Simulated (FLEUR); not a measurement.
# Collinear magnetic orders of ErAg with FLEUR

Wanted: the moments of ErAg and the energy of each order that was tried.

Method: PBE with U = 6.7 eV, J = 0.7 eV on Er f; all-electron FLAPW, Dirac cores, scalar-relativistic bands, in FLEUR MaX-R8.1.

This is a report of a sequence of runs, with most program output left out.

## 1. The starting structure

It takes space group Pm-3m (No. 221, cubic). The conventional cell has a = 3.574 Å, b = 3.574 Å, c = 3.574 Å, α = 90.00°, β = 90.00°, γ = 90.00°. Nearest to Er lie 8 Ag at 3.10 Å. Nearest to Ag lie 8 Er at 3.10 Å. Farther neighbours are not listed.

Coordinates:

```xyz
2
Lattice="3.5740 0.0000 0.0000 0.0000 3.5740 0.0000 0.0000 0.0000 3.5740" Properties=species:S:1:pos:R:3 pbc="T T T"
Er    1.7870    1.7870    1.7870
Ag    0.0000    0.0000    0.0000
```

## 2. Order 1, typed as ferro +

The parallel start comes first: it shows whether parallel moments hold. The U counters the self-interaction that shrinks the moments of a localised shell.

The file n_mmp_mat seeds the f occupations with whole cubic orbitals by Hund's first rule, so that the U acts from the first pass. inpgen writes inp.xml from crystal.txt; cutoffs, mixing, functional, smearing and local orbitals are then set in the file. The k list default-1 (kpts.xml, not shown) is a Γ-centred 6×6×6 mesh; where the ranks do not divide the number of points, some are split in two of half the weight.

Input file inp.xml:

```
<?xml version="1.0" encoding="UTF-8" standalone="no"?>
<fleurInput fleurInputVersion="0.39">
   <comment>
      ErAg
   </comment>
   <calculationSetup>
      <cutoffs Kmax="3.6" Gmax="10.8" GmaxXC="10.8" numbands="0"/>
      <scfLoop itmax="130" minDistance="0.0001" maxIterBroyd="15" imix="Anderson" alpha="0.05" precondParam="0.0" spinf="2.0" sdNocoIR="T"/>
      <coreElectrons ctail="T" frcor="F" kcrel="0" coretail_lmax="0"/>
      <xcFunctional name="pbe" relativisticCorrections="F"/>
      <magnetism jspins="2"/>
      <soc l_soc="F" theta="0.0" phi="0.0" spav="F"/>
      <expertModes spex="0" secvar="F"/>
      <geometryOptimization l_f="F" forcealpha="1.0" forcemix="BFGS" epsdisp="0.00001" epsforce="0.00001"/>
      <ldaU l_linMix="F" mixParam="0.05" spinf="1.0"/>
   </calculationSetup>
   <cell>
      <bzIntegration valenceElectrons="39.0" mode="hist" fermiSmearingEnergy="0.00293995">
         <kPointListSelection listName="default-1"/>
         <xi:include xmlns:xi="http://www.w3.org/2001/XInclude" href="kpts.xml"> </xi:include>
      </bzIntegration>
      <xi:include xmlns:xi="http://www.w3.org/2001/XInclude" href="sym.xml"> </xi:include>
      <bulkLattice scale="1.0">
         <bravaisMatrix>
            <row-1>    6.7538811693203993     0.0000000000000000     0.0000000000000000</row-1>
            <row-2>    0.0000000000000000     6.7538811693203993     0.0000000000000000</row-2>
            <row-3>    0.0000000000000000     0.0000000000000000     6.7538811693203993</row-3>
         </bravaisMatrix>
      </bulkLattice>
   </cell>
   <atomSpecies>
      <species name="Erbium (Er3.001" element="Er" atomicNumber="68">
         <mtSphere radius="2.8" gridPoints="925" logIncrement="0.014"/>
         <atomicCutoffs lmax="10" lnonsphr="8"/>
         <electronConfig flipSpins="F">
            <coreConfig>(1s1/2) (2s1/2) (2p1/2) (2p3/2) (3s1/2) (3p1/2) (3p3/2) (4s1/2) (3d3/2) (3d5/2) (4p1/2) (4p3/2) (4d3/2) (4d5/2)</coreConfig>
            <valenceConfig>(5s1/2) (5p1/2) (5p3/2) (6s1/2) (4f5/2) (4f7/2)</valenceConfig>
            <stateOccupation state="(4f5/2)" spinUp="3.0" spinDown="2.1428571428571"/>
            <stateOccupation state="(4f7/2)" spinUp="4.0" spinDown="2.8571428571429"/>
         </electronConfig>
         <energyParameters s="6" p="6" d="5" f="4"/>
         <ldaU l="3" U="6.7" J="0.7" l_amf="F"/>
         <lo type="SCLO" l="0" n="5" eDeriv="0"/>
         <lo type="SCLO" l="1" n="5" eDeriv="0"/>
      </species>
      <species name="Silver (Ag)" element="Ag" atomicNumber="47">
         <mtSphere radius="2.8" gridPoints="925" logIncrement="0.014"/>
         <atomicCutoffs lmax="10" lnonsphr="8"/>
         <electronConfig flipSpins="F">
            <coreConfig>(1s1/2) (2s1/2) (2p1/2) (2p3/2) (3s1/2) (3p1/2) (3p3/2) (4s1/2) (3d3/2) (3d5/2)</coreConfig>
            <valenceConfig>(4p1/2) (4p3/2) (5s1/2) (4d3/2) (4d5/2)</valenceConfig>
            <stateOccupation state="(5s1/2)" spinUp="0.500000" spinDown="0.500000"/>
         </electronConfig>
         <energyParameters s="5" p="5" d="4" f="4"/>
         <lo type="SCLO" l="1" n="4" eDeriv="0"/>
      </species>
   </atomSpecies>
   <atomGroups>
      <atomGroup species="Erbium (Er3.001">
         <relPos label="                   1">1.000/2.000 1.000/2.000 1.000/2.000</relPos>
         <force calculate="T" relaxXYZ="TTT"/>
      </atomGroup>
      <atomGroup species="Silver (Ag)">
         <relPos label="                   2">.0000000000 .0000000000 .0000000000</relPos>
         <force calculate="T" relaxXYZ="TTT"/>
      </atomGroup>
   </atomGroups>
   <output dos="F" band="F" slice="F">
      <bandDOS minEnergy="-.5*Htr" maxEnergy="0.5*Htr" sigma="0.015" storeEVData="T"/>
      <plotting iplot="0" polar="F">
         <plot TwoD="T" vec1="  1.0  0.0  0.0" vec2="  0.0  1.0  0.0" vec3="  0.0  0.0  1.0" zero="  0.0  0.0  0.0" file="plot"/>
      </plotting>
      <moessbauerParams electricFieldGradient="F" isomerShift="F" coreHyperfine="F" valenceHyperfine="F"/>
   </output>
</fleurInput>
```

Input file crystal.txt:

```
ErAg
&input film=F cartesian=F /
3.57400000000  0.00000000000  0.00000000000
0.00000000000  3.57400000000  0.00000000000
0.00000000000  0.00000000000  3.57400000000
1.8897261246
1.0 1.0 1.0

2
68 0.50000000000  0.50000000000  0.50000000000 : 3.001
47 0.00000000000  0.00000000000  0.00000000000

&kpt div1=6 div2=6 div3=6 gamma=T /
```

Started as:

```
> OMP_NUM_THREADS=1 inpgen -f crystal.txt > inpgen.log  # inp.xml is then edited as shown
> OMP_NUM_THREADS=1 mpirun -n 4 fleur_MPI > fleur.log
```

Wall time 29 s (4 MPI ranks of Intel Xeon Platinum 8259CL at 2.50GHz (Skylake/Cascade Lake), shared host); peak memory 0.27 GiB.

Read from the output:

```yaml
free_energy: -501153.1198 eV
program_s_band_gap_on_this_mesh_in_a_metal_only_a_level_spacing: 0 eV
magnetization: 2.973 μB
final_state: ferromagnetic
largest_moment: 2.924 μB
```

After 29 cycles the largest moment stands at 2.92 μB.

## 3. Run 2 (antiferro q=(1/2,1/2,1/2) +-)

Reversing part of the moments tests the sign of the couplings between them.

This order needs a doubled cell of 4 atoms. The mesh is halved along the doubled vector, so that both cells sample the same points. The k list default-1 (kpts.xml, not shown) is a Γ-centred 3×6×6 mesh.

inp.xml, as its differences from that of step 2:

```diff
@@ -17,3 +17,3 @@
    <cell>
-      <bzIntegration valenceElectrons="39.0" mode="hist" fermiSmearingEnergy="0.00293995">
+      <bzIntegration valenceElectrons="78.0" mode="hist" fermiSmearingEnergy="0.00293995">
          <kPointListSelection listName="default-1"/>
@@ -24,5 +24,5 @@
          <bravaisMatrix>
-            <row-1>    6.7538811693203993     0.0000000000000000     0.0000000000000000</row-1>
-            <row-2>    0.0000000000000000     6.7538811693203993     0.0000000000000000</row-2>
-            <row-3>    0.0000000000000000     0.0000000000000000     6.7538811693203993</row-3>
+            <row-1>   13.5077623386407986     0.0000000000000000     0.0000000000000000</row-1>
+            <row-2>    6.7538811693203993     6.7538811693203993     0.0000000000000000</row-2>
+            <row-3>    6.7538811693203993     0.0000000000000000     6.7538811693203993</row-3>
          </bravaisMatrix>
@@ -39,2 +39,16 @@
             <stateOccupation state="(4f7/2)" spinUp="4.0" spinDown="2.8571428571429"/>
+         </electronConfig>
+         <energyParameters s="6" p="6" d="5" f="4"/>
+         <ldaU l="3" U="6.7" J="0.7" l_amf="F"/>
+         <lo type="SCLO" l="0" n="5" eDeriv="0"/>
+         <lo type="SCLO" l="1" n="5" eDeriv="0"/>
+      </species>
+      <species name="Erbium (Er-3.001" element="Er" atomicNumber="68">
+         <mtSphere radius="2.8" gridPoints="925" logIncrement="0.014"/>
+         <atomicCutoffs lmax="10" lnonsphr="8"/>
+         <electronConfig flipSpins="F">
+            <coreConfig>(1s1/2) (2s1/2) (2p1/2) (2p3/2) (3s1/2) (3p1/2) (3p3/2) (4s1/2) (3d3/2) (3d5/2) (4p1/2) (4p3/2) (4d3/2) (4d5/2)</coreConfig>
+            <valenceConfig>(5s1/2) (5p1/2) (5p3/2) (6s1/2) (4f5/2) (4f7/2)</valenceConfig>
+            <stateOccupation state="(4f5/2)" spinUp="2.1428571428571" spinDown="3.0"/>
+            <stateOccupation state="(4f7/2)" spinUp="2.8571428571429" spinDown="4.0"/>
          </electronConfig>
@@ -62,4 +76,9 @@
       </atomGroup>
+      <atomGroup species="Erbium (Er-3.001">
+         <relPos label="                   2">.0000000000 1.000/2.000 1.000/2.000</relPos>
+         <force calculate="T" relaxXYZ="TTT"/>
+      </atomGroup>
       <atomGroup species="Silver (Ag)">
-         <relPos label="                   2">.0000000000 .0000000000 .0000000000</relPos>
+         <relPos label="                   3">-1.000/4.000 .0000000000 .0000000000</relPos>
+         <relPos label="                   4">1.000/4.000 .0000000000 .0000000000</relPos>
          <force calculate="T" relaxXYZ="TTT"/>
```

Input file crystal.txt:

```
ErAg
&input film=F cartesian=F /
7.14800000000  0.00000000000  0.00000000000
3.57400000000  3.57400000000  0.00000000000
3.57400000000  0.00000000000  3.57400000000
1.8897261246
1.0 1.0 1.0

4
68 0.75000000000  0.50000000000  0.50000000000 : 3.001
68 0.25000000000  0.50000000000  0.50000000000 : -3.001
47 0.00000000000  0.00000000000  0.00000000000
47 0.50000000000  0.00000000000  0.00000000000

&kpt div1=3 div2=6 div3=6 gamma=T /
```

Elapsed: 1.8 min, on 4 MPI ranks; peak memory 0.38 GiB; 7.1 min of CPU time.

Spin moment in the muffin-tin sphere by atom:

| atom | spin moment in the muffin-tin sphere (μB) |
| --- | --- |
| Er1 | 2.92 |
| Er2 | -2.92 |
| Ag3 | 0.00 |
| Ag4 | 0.00 |

Numbers from this step:

```yaml
free_energy: -1002306.2346 eV
program_s_band_gap_on_this_mesh_in_a_metal_only_a_level_spacing: 6.00e-10 eV
magnetization: 0 μB
final_state: antiferromagnetic
```

It lies 2.51 meV a seeded atom over the first start, and its largest moment is 2.92 μB against 2.92 μB.

## 4. Start 3: antiferro q=(0,1/2,1/2) +-

Another pattern of signs weighs the neighbour shells otherwise.

The cell is doubled to 4 atoms to hold this order. The mesh is halved along the doubled vector, so that both cells sample the same points. The k list default-1 (kpts.xml, not shown) is a Γ-centred 6×3×6 mesh.

inp.xml, as its differences from that of step 3:

```diff
@@ -24,5 +24,5 @@
          <bravaisMatrix>
-            <row-1>   13.5077623386407986     0.0000000000000000     0.0000000000000000</row-1>
-            <row-2>    6.7538811693203993     6.7538811693203993     0.0000000000000000</row-2>
-            <row-3>    6.7538811693203993     0.0000000000000000     6.7538811693203993</row-3>
+            <row-1>    6.7538811693203993     0.0000000000000000     0.0000000000000000</row-1>
+            <row-2>    0.0000000000000000    13.5077623386407986     0.0000000000000000</row-2>
+            <row-3>    0.0000000000000000     6.7538811693203993     6.7538811693203993</row-3>
          </bravaisMatrix>
@@ -73,3 +73,3 @@
       <atomGroup species="Erbium (Er3.001">
-         <relPos label="                   1">1.000/2.000 1.000/2.000 1.000/2.000</relPos>
+         <relPos label="                   1">1.000/2.000 .0000000000 1.000/2.000</relPos>
          <force calculate="T" relaxXYZ="TTT"/>
@@ -77,3 +77,3 @@
       <atomGroup species="Erbium (Er-3.001">
-         <relPos label="                   2">.0000000000 1.000/2.000 1.000/2.000</relPos>
+         <relPos label="                   2">1.000/2.000 1.000/2.000 1.000/2.000</relPos>
          <force calculate="T" relaxXYZ="TTT"/>
@@ -81,4 +81,4 @@
       <atomGroup species="Silver (Ag)">
-         <relPos label="                   3">-1.000/4.000 .0000000000 .0000000000</relPos>
-         <relPos label="                   4">1.000/4.000 .0000000000 .0000000000</relPos>
+         <relPos label="                   3">.0000000000 .0000000000 .0000000000</relPos>
+         <relPos label="                   4">.0000000000 1.000/2.000 .0000000000</relPos>
          <force calculate="T" relaxXYZ="TTT"/>
```

Input file crystal.txt:

```
ErAg
&input film=F cartesian=F /
3.57400000000  0.00000000000  0.00000000000
0.00000000000  7.14800000000  0.00000000000
0.00000000000  3.57400000000  3.57400000000
1.8897261246
1.0 1.0 1.0

4
68 0.50000000000  0.00000000000  0.50000000000 : 3.001
68 0.50000000000  0.50000000000  0.50000000000 : -3.001
47 0.00000000000  0.00000000000  0.00000000000
47 0.00000000000  0.50000000000  0.00000000000

&kpt div1=6 div2=3 div3=6 gamma=T /
```

Run time: 3 min. Hardware: 4 MPI ranks; peak memory 0.45 GiB; 12 min of CPU time.

Spin moment in the muffin-tin sphere by atom:

| atom | spin moment in the muffin-tin sphere (μB) |
| --- | --- |
| Er1 | 2.94 |
| Er2 | -2.94 |
| Ag3 | 0.00 |
| Ag4 | 0.00 |

Numbers from this step:

```
free energy                                                       : -1002306.2386 eV
program's band gap on this mesh (in a metal only a level spacing) : 9.10e-9 eV
magnetization                                                     : 0 μB
final state                                                       : antiferromagnetic
```

It lies 0.545 meV a seeded atom over the first start, and its largest moment is 2.94 μB against 2.92 μB.

## 5. The states side by side

Free energies are divided by the number of seeded atoms, so that cells of unlike size compare. Wavevectors q in the names are fractions of the primitive cell's reciprocal vectors.

Orders:

| start | final state | typed order kept | energy over the lowest (meV a seeded atom) | largest sphere moment (μB) | net moment (μB a primitive cell) | mesh matched | CPU time (s) |
| --- | --- | --- | --- | --- | --- | --- | --- |
| ferro + | ferromagnetic | yes | 0 | 2.924 | 2.973 | yes | 116.6 |
| antiferro q=(1/2,1/2,1/2) +- | antiferromagnetic | yes | 2.512 | 2.92 | 0 | yes | 426.8 |
| antiferro q=(0,1/2,1/2) +- | antiferromagnetic | yes | 0.5446 | 2.937 | 0 | yes | 717.3 |

## 6. Spin–orbit coupling, moments along [001]

Spin–orbit coupling ties the spins to the lattice and lets orbital moments form.

A new self-consistent run of the start ferro +, with the moments along z. Here n_mmp_mat seeds f states of whole m by Hund's three rules. The k list default-1 (kpts.xml, not shown) is a Γ-centred 6×6×6 mesh.

inp.xml, as its differences from that of step 2:

```diff
@@ -6,3 +6,3 @@
    <calculationSetup>
-      <cutoffs Kmax="3.6" Gmax="10.8" GmaxXC="10.8" numbands="0"/>
+      <cutoffs Kmax="3.6" Gmax="10.8" GmaxXC="10.8" numbands="79"/>
       <scfLoop itmax="130" minDistance="0.0001" maxIterBroyd="15" imix="Anderson" alpha="0.05" precondParam="0.0" spinf="2.0" sdNocoIR="T"/>
@@ -11,3 +11,3 @@
       <magnetism jspins="2"/>
-      <soc l_soc="F" theta="0.0" phi="0.0" spav="F"/>
+      <soc l_soc="T" theta="0.0" phi="0.0" spav="F"/>
       <expertModes spex="0" secvar="F"/>
```

crystal.txt, as its differences from that of step 2:

```diff
@@ -12,2 +12,3 @@
 
+&soc 0.0000000 0.0000000 /
 &kpt div1=6 div2=6 div3=6 gamma=T /
```

Elapsed: 2.9 min, on 4 MPI ranks; peak memory 0.38 GiB; 12 min of CPU time.

Numbers from this step:

```
free energy                                                       : -501155.5275 eV
program's band gap on this mesh (in a metal only a level spacing) : 0.02086 eV
magnetization                                                     : 3.018 μB
final state                                                       : ferromagnetic
largest moment                                                    : 3.003 μB
orbital moment along the spin                                     : 5.903 μB
```

Orbital moment in the sphere, along the spin axis by atom:

| atom | orbital moment in the sphere, along the spin axis (μB) |
| --- | --- |
| Er1 | 5.90 |
| Ag2 | 0.00 |

## 7. Outcome

```json
{
 "lowest state found": "ferromagnetic (typed ferro +)",
 "largest site spin moment": "2.92 μB",
 "next finished state": "antiferromagnetic, 0.545 meV a seeded atom higher",
 "orbital moment on the atom of largest spin, along its spin (spin–orbit run)": "5.90 μB",
 "spin plus orbital moment": "Er 8.91 μB"
}
```

What this shows: The lowest state found is ferromagnetic, reached from the start ferro +, with moments up to 2.92 μB. The two lowest states lie so close that the mesh, the functional or spin–orbit coupling could swap them. The orbital moment is parallel to the spin, as Hund's third rule has it for a shell over half filled. The f shell was seeded by Hund's rules, so the run need not end in the lowest state; crystal-field states that mix several m can carry less. This is the lowest of 3 finished starts, no proof of the ground state. Open f shells have many stationary orbital fillings, so the state need not be the lowest, and spin-only moments miss the orbital part.

[Logs and program files are shortened in this print: banners, set-up blocks, solver, clock and traceback lines can be left out without a mark of their own.]

[Logs are printed without paths, hosts, clocks, repeated set-up lines and the standing remarks that a program may print on its own settings, such as how far it seeks lower states.]

[Hosts, paths, dates, database ids (printed as entryN), source tags and the programs' standing remarks are cut or masked in the printed files.]

[Where a cell is said to come from a database of computed structures, the database is the Materials Project.]
